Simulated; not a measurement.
# Angle-resolved view of bilayer GaSe, part 3 of 4

Aim: the bands that angle-resolved photoemission would see on bilayer GaSe, and the vacuum level.

From the literature, measured:
- Band energy, valence band maximum against Fermi level, 3 tetralayers: -1.3 eV (ARPES, 60 eV photons; MBE grown on bilayer graphene; 300 K; relative to Fermi level, so depends on doping and band alignment with the graphene substrate). “Tunable Quasiparticle Band Gap in Few Layer GaSe/graphene Van der Waals Heterostructures”, 2017, arxiv:1707.01288.

DFT, PBEsol, plane-wave PAW, default files, scalar-relativistic (the session's first sound run).

So far, gap on the k-mesh (eV): step 2 (the crystal that the slab is cut from) 1.11.

## Step 4: Layer-resolved bands, DOS and potential (continued)

Shapes are the site's partial DOS without matrix elements, which overweights lines from ligand s bands. Table of intensity by emission energy less the core level's binding energy, zero at the valence-band maximum; read off at these points; 7 of 10 lines; values in % of the unpolarised maximum:

```
emission energy less the core level's binding energy (eV)  Se K-beta valence  Se K-beta valence, E along x  Se K-beta valence, E along y  Se K-beta valence, E along z  Se L3-N1  Ga K-beta valence  Ga K-beta valence, E along x
                                                    -16.0               2.35                          2.37                          2.37                          2.30      19.2               8.42                          8.71
                                                    -15.0               3.01                          3.07                          3.07                          2.89      37.0               13.8                          14.3
                                                    -14.0               3.56                          3.69                          3.69                          3.31      62.3               21.4                          22.3
                                                    -13.0               4.02                          4.22                          4.22                          3.61      96.4               28.5                          31.2
                                                    -12.0               4.55                          4.82                          4.82                          4.01      81.0               25.3                          28.6
                                                    -11.0               5.50                          5.88                          5.88                          4.73      36.1               16.4                          17.8
                                                    -10.0               7.35                          8.01                          8.01                          6.04      17.0               12.2                          11.8
                                                     -9.0               10.9                          12.2                          12.2                          8.36      10.4               12.5                          10.4
                                                     -8.0               17.8                          20.4                          20.4                          12.6      9.13               17.7                          12.5
                                                     -7.0               27.9                          32.1                          32.1                          19.5      12.6               28.9                          17.7
                                                     -6.0               37.1                          41.4                          41.4                          28.4      12.0               37.6                          24.9
                                                     -5.0               48.5                          50.2                          50.2                          45.1      9.77               48.2                          41.1
                                                     -4.0               69.6                          67.4                          67.4                          74.1      9.51               75.8                          72.8
                                                     -3.0               92.5                          86.3                          86.3                           105      8.01               96.5                          95.8
                                                     -2.4               99.8                          91.1                          91.1                           117      7.53              100.0                          96.8
                                                     -2.3              100.0                          91.0                          91.0                           118      7.44               99.7                          95.6
                                                     -2.1               99.3                          89.8                          89.8                           118      7.21               98.4                          92.0
                                                     -2.0               98.4                          88.7                          88.7                           118      7.06               97.2                          89.6
                                                     -1.0               73.5                          63.1                          63.1                          94.4      4.37               70.0                          53.3
                                                      0.0               42.1                          33.7                          33.7                          58.9      2.32               36.4                          24.9
                                                      1.0               22.3                          18.0                          18.0                          30.9      1.37               17.6                          12.8
```

Window up to 5.0 eV. Shell moments, by row:

```
element  shell  occupied states an atom  centre of occupied part (eV)  rms width of occupied part (eV)  centre up to the window's top (eV)  rms width up to the window's top (eV)
     Se     4s                    1.708                        -11.97                            2.928                              -10.48                                  5.336
     Se     4p                    4.305                         -3.12                            2.069                              -1.832                                  3.207
     Ga     4s                    1.152                         -6.66                            3.113                               -3.25                                  5.282
     Ga     4p                    1.785                        -4.984                              4.2                              -0.487                                  5.341
     Ga     3d                    9.988                        -14.57                           0.7329                              -14.55                                 0.8786
```

The broadened DOS, unweighted empty DOS by E, zero at the valence-band maximum; read off at these points:

```
E (eV)  broadened DOS, unweighted empty DOS (states/eV/cell)
 -0.97                                                     0
 -0.87                                                     0
 -0.67                                                     0
 -0.57                                                     0
 -0.37                                                     0
 -0.27                                                     0
 -0.07                                                     0
  0.03                                                     0
  0.23                                                     0
  0.33                                                     0
  0.53                                                1.2e-5
  0.63                                                7.0e-5
  0.83                                               0.00156
  0.93                                               0.00578
  1.03                                                0.0183
  1.23                                                 0.118
  1.33                                                 0.245
  1.53                                                 0.758
  1.63                                                  1.17
  1.83                                                  2.30
  1.93                                                  2.97
  2.13                                                  4.29
  2.23                                                  4.86
  2.43                                                  5.68
  2.53                                                  5.91
  2.63                                                  6.04
  2.73                                                  6.05
  2.83                                                  5.89
  2.93                                                  5.49
  3.13                                                  4.02
  3.23                                                  3.15
  3.43                                                  1.93
  3.53                                                  1.81
  3.73                                                  2.60
  3.83                                                  3.39
  4.03                                                  5.24
  4.13                                                  6.00
  4.33                                                  6.60
  4.43                                                  6.59
```

The spectra weight each projected shell by its atomic cross section (Dirac–Hartree–Slater) and angular factor, for unpolarised light with the analyser at 54.7° from the beam. Broadening, on top of any smearing of the DOS itself: a Gaussian of 0.3 eV and a Lorentzian of 0.2 eV plus 0.08 times the binding energy (full widths), Fermi edge at 300 K. Each atom is damped by exp[−depth/(λ cos θ)], θ = 45° from the normal, λ from the universal curve. Curves are cut 10 eV under the photon energy, above any shell that the free atom's threshold puts out of reach, or at the lower edge of the window: 11.2 eV at 21.2 eV, 16.8 eV at 150 eV, 16.8 eV at 400 eV, 16.8 eV at 1486.7 eV and 16.8 eV at 8047.8 eV. Dipole terms alone, which is rough above 3 keV; no background, satellites or final-state effects.

Share of each shell in the spectrum's area (%), by photon energy:

```
shell  21.2 eV  150 eV  400 eV  1486.7 eV  8047.8 eV
Se 4s      0.0     1.3     2.0        9.0       42.5
Se 4p     94.6     1.7     3.9       14.7       24.4
Ga 4s      0.1     0.4     0.7        3.3       14.3
Ga 4p      5.3     0.2     0.5        1.9        2.6
Ga 3d      0.0    96.3    92.9       71.2       16.2
```

Cross sections used, in Mb an electron:

```
shell  21.2 eV  150 eV  400 eV  1486.7 eV  8047.8 eV
Se 4s        -   0.040  0.0099     0.0011     3.3e-5
Se 4p      2.0   0.021  0.0076     6.9e-4     7.5e-6
Ga 4s   0.0091   0.022  0.0054     5.8e-4     1.6e-5
Ga 4p     0.35  0.0076  0.0027     2.1e-4     1.9e-6
Ga 3d        -    0.57   0.083     0.0015     2.2e-6
```

Regions along c: top from 17.7 to 24.1 Å, middle from 11.5 to 16.2 Å.

States with weight above 0.08 nearest the zero at K of the zone, within the window kept, -7.2 to 5.0 eV (levels that the program groups as degenerate share a row):

```
E (eV)  weight, total  weight, top  weight, middle
 -4.41           1.00         0.31            0.27
 -4.12           1.00         0.38            0.21
 -3.95           1.00         0.19            0.48
 -2.77           2.00         0.35            0.79
 -2.18           2.00         0.71            0.30
 -1.75           2.00         0.45            0.70
  1.79           1.00         0.21            0.23
  2.21           1.00         0.28            0.15
  3.02           2.00         0.49            0.57
  4.29           2.00         0.51            0.39
```

States with weight above 0.08 nearest the zero at Γ of the zone, within the window kept, -7.2 to 5.0 eV (levels that the program groups as degenerate share a row):

```
E (eV)  weight, total  weight, top  weight, middle
 -1.14           2.00         0.11            1.54
 -1.01           2.00         0.64            0.61
 -0.98           1.00         0.24            0.32
 -0.93           2.00         0.89            0.21
 -0.86           2.00         0.36            1.11
 -0.06           1.00         0.29            0.30
  1.47           1.00         0.27            0.34
  2.08           1.00         0.28            0.30
  2.46           1.00         0.15            0.53
  2.57           1.00         0.27            0.36
```

States with weight above 0.08 nearest the zero at M of the zone, within the window kept, -7.2 to 5.0 eV (levels that the program groups as degenerate share a row):

```
E (eV)  weight, total  weight, top  weight, middle
 -2.38           1.00         0.32            0.27
 -2.21           1.00         0.41            0.16
 -2.15           1.00         0.10            0.51
 -2.08           1.00         0.18            0.53
 -1.94           1.00         0.34            0.16
 -1.64           1.00         0.25            0.26
  1.55           1.00         0.19            0.47
  1.65           1.00         0.23            0.27
  2.00           1.00         0.35            0.14
  2.08           1.00         0.26            0.33
```

The largest force component on a free atom is 0.090 eV/Å. The relaxation held a dispersion term that this run leaves out, so the two needn't agree; the term doesn't enter the levels.

Cost of the run (SCF, states at listed k-points, fields at the nuclei and DOS, PBEsol, GaSe, 8 atoms, k-mesh 12×12×1, cutoff 420 eV): 19 s of wall time on 4 threads of Intel Xeon Platinum 8175M at 2.50GHz (Skylake/Cascade Lake), shared host.

[end of part 3 of 4]

[Logs are printed without paths, hosts, clocks, repeated set-up lines and the standing remarks that a program may print on its own settings, such as how far it seeks lower states.]

[Hosts, paths, dates, database ids (printed as entryN), source tags and the programs' standing remarks are cut or masked in the printed files.]

[Maps of the electrostatic potential energy from the program leave out the sawtooth potential of an applied field or a dipole correction, so their vacuum need not be flat; work functions include it.]
